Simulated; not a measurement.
**One crystal, many levels of theory: InSe (layers cut from the bulk crystal)**

Aim: the gap of InSe (layers cut from the bulk crystal) at several levels of theory on one structure, with the time that each takes.

Calculated with an electronic-structure code; density functionals, hybrids and G0W0, plane waves, PAW.

### 1. Starting point

The cell holds 4 atoms: 2 Se and 2 In. Its edges and angles: a = 4.028 Å, b = 4.028 Å, c = 34.000 Å, α = 90.0°, β = 90.0°, γ = 120.0°. It derives from InSe. Vacuum lies along c.

The structure was relaxed with PBE-D3(BJ). In the band run's own cell and settings the largest force is 0.07 eV/Å. The runs that relaxed it are not among those shown. The default PAW set here is soft_2. Its files were made with PBE. The Coulomb interaction is cut off across the vacuum.

### 2. PBE on the 6×6×1 mesh

Levels along a band path and on the mesh show where this functional puts the band edges.

This step: DFT, PBE, plane waves, PAW.

File input.yaml:

```yaml
crystal:
  lattice:
    - [4.0283608186, 0.0, 0.0]
    - [-2.0141804093, 3.4886628045, 0.0]
    - [0.0, 0.0, 34.0]
  atoms:
    - { symbol: Se, position: [0.3333333333, 0.6666666667, 0.4208345916] }
    - { symbol: In, position: [0.6666666667, 0.3333333333, 0.4589064024] }
    - { symbol: In, position: [0.6666666667, 0.3333333333, 0.5410935976] }
    - { symbol: Se, position: [0.3333333333, 0.6666666667, 0.5791654084] }
  periodic: [true, true, false]
kpoints:
  mp_grid: { grid: [6, 6, 1] }
  band_path:
    path:
      - [0, 0, 0]
      - [0.5, 0, 0]
      - [0.3333333333333, 0.3333333333333, 0]
      - [0, 0, 0]
    npoints: 10
hamiltonian:
  xc: pbe
scf:
  occupations: { method: fermi_dirac, width: 0.02 }
  n_extra_bands: 5
output:
  eigenvalues: true
  forces: true
  stress: true
  write_density: true
  write_potential: true
  elf: true
  volumetric_format: npy
```

Launch:

```sh
$ dft run input.yaml --threads 3 --pin off --max-ram 92160MiB --backend cuda --events-out ev --progress --plain --runs-dir out --devices 1 --max-vram 13GiB
```

Numbers of over 12 decimals in the logs are rounded to 6 here.

The log of the run:

```text
scf.n_extra_bands = 5 over 29 filled bands (N_el = 58.0): the run solves 34 bands
GPUs: using 1 of 1 available (devices: 1).
Engine: dft, x86_64-unknown-linux-gnu
Pseudopotentials: kind: paw
Pseudopotential: Se, paw, valence charge 16, recommended cutoff 420 eV (normal), Se.paw
Pseudopotential: In, paw, valence charge 13, recommended cutoff 420 eV (normal), In.paw
Functional definition: PBE
  parameter kappa = 0.804
  parameter beta = 0.066725
  exchange = pbe_x(kappa = kappa, mu = beta*pi^2/3)
  correlation = pbe_c(beta = beta)
device memory: the entry about to start is reckoned to put 6.1 GiB on a device that reports 38.7 GiB free (of which the cap on the GPU budget leaves the run 13.0 GiB)
GPU FFT provider: cuFFT
GPU libraries: cuBLAS 13.8.2, cuFFT 12.4.0, cuSOLVER 12.3.4
Crystal: 4 atoms, lattice volume = 477.822 Å³
Basis set: ecut = 420 eV, 9353 PW (Γ), exchange–correlation on 54×54×480 points (8 copies of the dense FFT grid, shifted against one another)
Bands: 34, of which v1, the nominal top of the filled ones, is band 29 counted from 1 (28 counted from 0)
Symmetry: 12 space group operations
Space group: P-6m2 (ITA 187), of the structure as read, at distance tolerance 7.8e-5 Å
k-points: 7 of 36 (time reversal used)
Non-local potential: Se, projectors of the file, l = 0: 2, l = 1: 2, l = 2: 3, l = 3: 1
Non-local potential: In, projectors of the file, l = 0: 2, l = 1: 2, l = 2: 2, l = 3: 2
PAW form: soft (Blöchl's): semilocal exchange-correlation on the pseudo side does not see the compensation charge
PAW one-centre angular grid: Se, 590 points (default); XC on 64 Gauss nodes
PAW one-centre angular grid: In, 590 points (default); XC on 64 Gauss nodes
Initial density: superposition of atomic densities (neutral atoms: chi_scale 0, normalization atom), corrected by the library's trained network
Initial wavefunctions: pseudopotential atomic-orbital guess
GPU buffer pool allocated for 174960 grid points (all kernels)
GPU transforms: local potential and band sums: pruned to the plane-wave sphere, on 27×27×225
Functional: x = pbe(κ = 0.804, μ = 0.219515), c = pbe(β = 0.066725)
SCF iter   1: F=—  HF=-22135.921143 eV  |F-HF|=—  |Δ(HF+E_count)|=         —  Δρ=1.05e-3  dr2=1.25e-2  ethr=1.77e-3  ⟨swp⟩=14.6  Hψ=1423  notcnv=0
preconditioner: auto → Resta (q_TF=auto, 1.920 Å⁻¹)  ε∞=1.6  [insulator: Δε(μ)=1.626 eV  Ē_g=13.422 eV  σ=0.020 eV  W_gap=1.00  n_scr=62 (ndim 8)  ℏωp=10.5 eV  f_vac=0.738  D(μ)=0.00/eV (n_scr^D=0)  ε∞_Penn≈1.6  vacuum switching on, ρ_ref=1.3e-2 e/Å³]
SCF iter   2: F=—  HF=-22135.921118 eV  |F-HF|=—  |Δ(HF+E_count)|=   2.47e-5  Δρ=5.07e-4  dr2=6.50e-3  ethr=2.15e-5  ⟨swp⟩=4.0  Hψ=544  notcnv=0  defer=7
SCF iter   3: F=—  HF=-22135.920167 eV  |F-HF|=—  |Δ(HF+E_count)|=   9.51e-4  Δρ=2.61e-4  dr2=3.60e-4  ethr=1.12e-5  ⟨swp⟩=2.4  Hψ=299  notcnv=0  defer=7
SCF iter   4: F=—  HF=-22135.920430 eV  |F-HF|=—  |Δ(HF+E_count)|=   2.64e-4  Δρ=9.71e-5  dr2=4.83e-5  ethr=6.20e-7  ⟨swp⟩=3.3  Hψ=473  notcnv=0  defer=7
SCF iter   5: F=—  HF=-22135.920528 eV  |F-HF|=—  |Δ(HF+E_count)|=   9.73e-5  Δρ=3.02e-5  dr2=3.82e-6  ethr=8.33e-8  ⟨swp⟩=2.7  Hψ=427  notcnv=0  defer=7
SCF iter   6: F=—  HF=-22135.920535 eV  |F-HF|=—  |Δ(HF+E_count)|=   7.50e-6  Δρ=6.19e-6  dr2=1.88e-7  ethr=6.59e-9  ⟨swp⟩=2.9  Hψ=401  notcnv=0  defer=7
SCF iter   7: F=-22135.920536 eV  HF=-22135.920535 eV  |F-HF|=1.86e-8  |Δ(HF+E_count)|=   3.74e-7  Δρ=9.77e-7  dr2=4.64e-9  ethr=1.72e-10  ⟨swp⟩=20.6  Hψ=2310  notcnv=0
SCF 1 converged in 7 iterations: F = -22135.920536 eV  dr2 = 4.64e-9
  Residual-converged pass: ⟨swp⟩=1.1  Hψ=267  notcnv=0  max |occ|·‖R‖ = 6.8e-9 eV (tolerance 1.0e-8 eV)  dr2=4.64e-9  dr2_onsite=2.50e-9  max |Δocc| = 7.2e-27
[...]
device memory: the entry about to start is reckoned to put 4.1 GiB on a device that reports 36.6 GiB free (of which the cap on the GPU budget leaves the run 13.0 GiB)
NSCF: frozen V_eff on 31 k-points
SCF converged after 7 iterations
Free energy (F): -22135.920536 eV
Harris-Foulkes:  -22135.920535 eV  (|F-HF|=1.86e-8)
Internal energy: -22135.920536 eV  (E = F + TS)
E sigma→0 (E₀):  -22135.920536 eV
Fermi energy:    -5.159350 eV
--- Per-component energies (eV) ---
  E_band       = -1634.391519
  E_kinetic    = 721.829164
  E_local      = -135854.803737  (includes V_loc(G=0)·N_el)
  E_nonlocal   = -457.053412
  E_hartree    = 67259.412292
  E_xc         = -638.185290
  E_vxc        = -393.745710  (∫ρ·V_xc dr)
  E_paw        = -12132.839107  (= ΣΔE_a)
  E_vpaw       = -169.439480  (= ΣTr[D̂ρ^β])
  E_aug_tail   = -0.001149  (compensation charges beyond the density's cutoff)
  E_ewald      = 58965.720703
  E_smearing   = -0.000000  (= −TS)
  E_closure    = -0.000000  (closes the sum)
  Σ components = -22135.920536   (vs F -22135.920536, Δ=0.00e0)
--- Forces (eV/Å), atoms counted from 1 ---
  atom   1  Se     0.00000000     0.00000000    -0.07320952
  atom   2  In     0.00000000    -0.00000000    -0.06061753
  atom   3  In     0.00000000    -0.00000000     0.06061753
  atom   4  Se     0.00000000     0.00000000     0.07320952
  max |Σ_I F_I| component: 2.78e-17 eV/Å
--- 2D stress c σ (N/m, compression-positive) ---
        1.101518       0.000000       0.000000
        0.000000       1.101518       0.000000
        0.000000       0.000000       0.000000
  P = ½ c Tr σ = 1.1015 N/m
--- Band table (eV; the first three rows and the last of 7) ---
  k-point 0: bands = [... 25 lower, -6.4381, -6.3644, -6.3644, -6.0582, -4.3650, -3.1481, -0.9145, -0.9145, ... 1 higher]
  k-point 1: bands = [... 25 lower, -7.3829, -6.7431, -6.6353, -5.9897, -3.4506, -2.4826, -1.5786 (-1.5786°), -0.7129, ... 1 higher]
  k-point 2: bands = [... 25 lower, -7.6798, -7.2543, -7.0964, -6.3291, -3.4726, -3.3492, -1.4468, -1.1607, ... 1 higher]
  k-point 6: bands = [... 25 lower, -8.7162, -7.7044, -7.2466, -7.0577, -3.4140, -2.8801, -1.9427, -0.9337, ... 1 higher]
  ° read free of the cell's end (the report's vacuum.weakly_bound_levels)
```

Elapsed: 11 s, on 1 × NVIDIA H100 80GB HBM3 (shared by 6 runs) with 3 threads of AMD EPYC 7R13 (Zen 3), shared host; peak memory 1.1 GiB.

Numbers from this step:

- filled bands: 29
- gap: 1.622 eV
- valence top at: k = (0.100, 0.100, 0.000)
- conduction bottom at: Γ
- least direct gap: 1.693 eV
- cell height: 34 Å
- thickness between outer atoms: 5.383 Å
- ionisation potential (top face): 5.987 eV
- electron affinity (top face): 4.365 eV

Over mesh and path the gap is 1.622 eV, from k = (0.100, 0.100, 0.000) to k = Γ. The least direct gap found is 1.693 eV, at k = Γ. On the 6×6×1 mesh alone the same run gives 1.625 eV, so that mesh misses an edge of PBE: 1.625 − 1.622 = +0.003 eV.

### 3. PBE+SOC on the 6×6×1 mesh

This run has two-component orbitals with spin-orbit coupling.

This step: DFT, PBE with spin-orbit coupling, plane waves, PAW.

input.yaml, the sections that differ from step 2:

```yaml
kpoints:
  mp_grid: { grid: [6, 6, 1] }
  band_path:
    path:
      - [0.0, 0.0, 0.0]
      - [0.5, 0.0, 0.0]
      - [0.3333333333, 0.3333333333, 0.0]
      - [0.1, 0.1, 0.0]
    npoints: 1
scf:
  occupations: { method: fixed }
  n_extra_bands: 10
magnetization:
  noncollinear: true
  spin_orbit: true
output:
  eigenvalues: true
  forces: true
  stress: true
# crystal, hamiltonian: as in step 2
```

The log of the run:

```text
[...]
GPUs: using 1 of 1 available (devices: 1).
[...]
non-collinear run that drives no moment, with spin-orbit: no starting moment large enough to seed its density (crystal.atoms[].spin), no starting occupations that ask for one, no magnetisation constraint and no magnetic field, so the semilocal B_xc is pinned to zero
[...]
GPU FFT provider: cuFFT
GPU libraries: cuBLAS 13.8.2, cuFFT 12.4.0, cuSOLVER 12.3.4
Crystal: 4 atoms, lattice volume = 477.822 Å³
Basis set: ecut = 420 eV, 9353 PW (Γ), exchange–correlation on 54×54×480 points (8 copies of the dense FFT grid, shifted against one another)
Bands: 68, of which v1, the nominal top of the filled ones, is band 58 counted from 1 (57 counted from 0)
Symmetry: 12 space group operations + 12 with time reversal
[...]
k-points: 7 of 36 (time reversal used)
[...]
atom   1  Se     0.00000000     0.00000000    -0.06981667
  atom   2  In     0.00000000    -0.00000000    -0.05500733
  atom   3  In     0.00000000    -0.00000000     0.05500733
  atom   4  Se     0.00000000     0.00000000     0.06981667
  max |Σ_I F_I| component: 1.62e-17 eV/Å
--- 2D stress c σ (N/m, compression-positive) ---
        1.077867       0.000000       0.000000
        0.000000       1.077867       0.000000
        0.000000       0.000000       0.000000
  P = ½ c Tr σ = 1.0779 N/m
--- Band table (eV; the first three rows and the last of 7) ---
  k-point 0: bands = [... 54 lower, -6.2195, -6.2195, -5.9907, -5.9907, -4.3566, -4.3566, -3.1553, -3.1553, ... 6 higher]
  k-point 1: bands = [... 54 lower, -6.6424, -6.6424, -5.9631, -5.9631, -3.4425, -3.4425, -2.4929, -2.4929, ... 6 higher]
  k-point 2: bands = [... 54 lower, -7.1093, -7.1093, -6.3110, -6.3110, -3.4750, -3.4750, -3.3385, -3.3385, ... 6 higher]
  k-point 6: bands = [... 54 lower, -7.2767, -7.2203, -7.1003, -7.0068, -3.4193, -3.3955, -2.9460, -2.8090, ... 6 higher]
  ° read free of the cell's end (the report's vacuum.weakly_bound_levels)
[key lines of the parts left out:]
SCF converged after 9 iterations
Magnetization: |M| = 0.0000 μB,  M = (+0.0000, +0.0000, +0.0000) μB
Free energy (F): -22140.094293 eV
Fermi energy:    -5.963052 eV
```

Run time: 10 s. Hardware: 1 × NVIDIA H100 80GB HBM3 (shared by 6 runs) with 3 threads; peak memory 1.2 GiB.

Numbers from this step:

```yaml
gap: 1.600 eV
valence_top_at: k = (0.100, 0.100, 0.000)
conduction_bottom_at: Γ
least_direct_gap: 1.634 eV
cell_height: 34 Å
thickness_between_outer_atoms: 5.383 Å
ionisation_potential_top_face: 5.957 eV
electron_affinity_top_face: 4.357 eV
```

Over mesh and listed points the gap is 1.600 eV, from k = (0.100, 0.100, 0.000) to k = Γ. The least direct gap found is 1.634 eV, at k = Γ. On the 6×6×1 mesh alone the same run gives 1.606 eV, so that mesh misses an edge of PBE+SOC: 1.606 − 1.600 = +0.006 eV. PBE+SOC against PBE: 1.600 − 1.622 = −0.022 eV, with the same mesh, set of files (read in its fully relativistic form for the spin-orbit run) and cutoff, and both edges at the same k points. The spin-orbit run sees mesh and listed points alone, so its gap is an upper bound: the coupling can move an edge off these points, the more so as this crystal has no centre of inversion, and the change over the zone, its sign included where it is small, is not known.

### 4. HSE06 on the 6×6×1 mesh

HSE06 mixes in a quarter of exact exchange at short range.

This step: DFT, HSE06, plane waves, PAW.

Changes to input.yaml since step 3:

```diff
@@ -21,12 +21,7 @@
 hamiltonian:
-  xc: pbe
+  xc: hse06
 scf:
   occupations: { method: fixed }
-  n_extra_bands: 10
-magnetization:
-  noncollinear: true
-  spin_orbit: true
+  n_extra_bands: 5
 output:
   eigenvalues: true
-  forces: true
-  stress: true
```

The log of the run:

```text
[...]
GPUs: using 1 of 1 available (devices: 1).
[...]
davidson cushion auto → on  (no smearing: the cushion is to keep the highest requested band from converging to the state above it; pin scf.eigensolver.cushion to override)
[...]
GPU FFT provider: cuFFT
GPU libraries: cuBLAS 13.8.2, cuFFT 12.4.0, cuSOLVER 12.3.4
Crystal: 4 atoms, lattice volume = 477.822 Å³
Basis set: ecut = 420 eV, 9353 PW (Γ)
[...]
k-point 0: bands = [... 25 lower, -7.0672, -6.9874, -6.9874, -6.5938, -4.1337, -2.8785, -0.5697, -0.5697, ... 1 higher]
  k-point 1: bands = [... 25 lower, -8.0865, -7.3973, -7.2830, -6.5396, -3.1768, -2.2309, -1.2619, -0.3799, ... 1 higher]
  k-point 2: bands = [... 25 lower, -8.4326, -7.9552, -7.7896, -6.9042, -3.3516, -3.0568, -1.1841, -0.8717, ... 1 higher]
  k-point 6: bands = [... 25 lower, -9.5528, -8.4728, -7.9826, -7.6704, -3.3614, -2.5388, -1.7397, -0.6387, ... 1 higher]
  the weakly bound empty levels are not read free of the cell's end (exact_exchange)
[key lines of the parts left out:]
Free energy (F): -22146.944187 eV
Fermi energy:    -6.539650 eV
```

Run time: 36 s. Hardware: 1 × NVIDIA H100 80GB HBM3 (shared by 6 runs) with 3 threads; peak memory 1.8 GiB; 48 s of CPU time.

Numbers from this step:

| Item | Value |
| --- | --- |
| gap | 2.404 eV |
| valence top at | k = (0.100, 0.100, 0.000) |
| conduction bottom at | Γ |
| least direct gap | 2.460 eV |
| ionisation potential (top face) | 6.537 eV |
| electron affinity (top face) | 4.134 eV |
| exact-exchange fraction | 0.25 |

Over mesh and listed points the gap is 2.404 eV, from k = (0.100, 0.100, 0.000) to k = Γ. The least direct gap found is 2.460 eV, at k = Γ. On the 6×6×1 mesh alone the same run gives 2.406 eV, so that mesh misses an edge of HSE06: 2.406 − 2.404 = +0.002 eV. HSE06 against PBE: 2.404 − 1.622 = +0.782 eV, with the same mesh, files and cutoff, and both edges at the same k points.

(Continued in part 2 of 2.)

[Paths, hosts, dates, memory and timing lines, banners, echoed tables and standing remarks are left out of the program output.]

[Logs are printed without paths, hosts, clocks, repeated set-up lines and the standing remarks that a program may print on its own settings, such as how far it seeks lower states.]

[Runs of the session that timed out or met a known fault of the program may be left out.]

[Cells called generated may have been cut or substituted from an entry of the Crystallography Open Database or the Materials Project.]

[Hosts, paths, dates, database ids (printed as entryN), source tags and the programs' standing remarks are cut or masked in the printed files.]
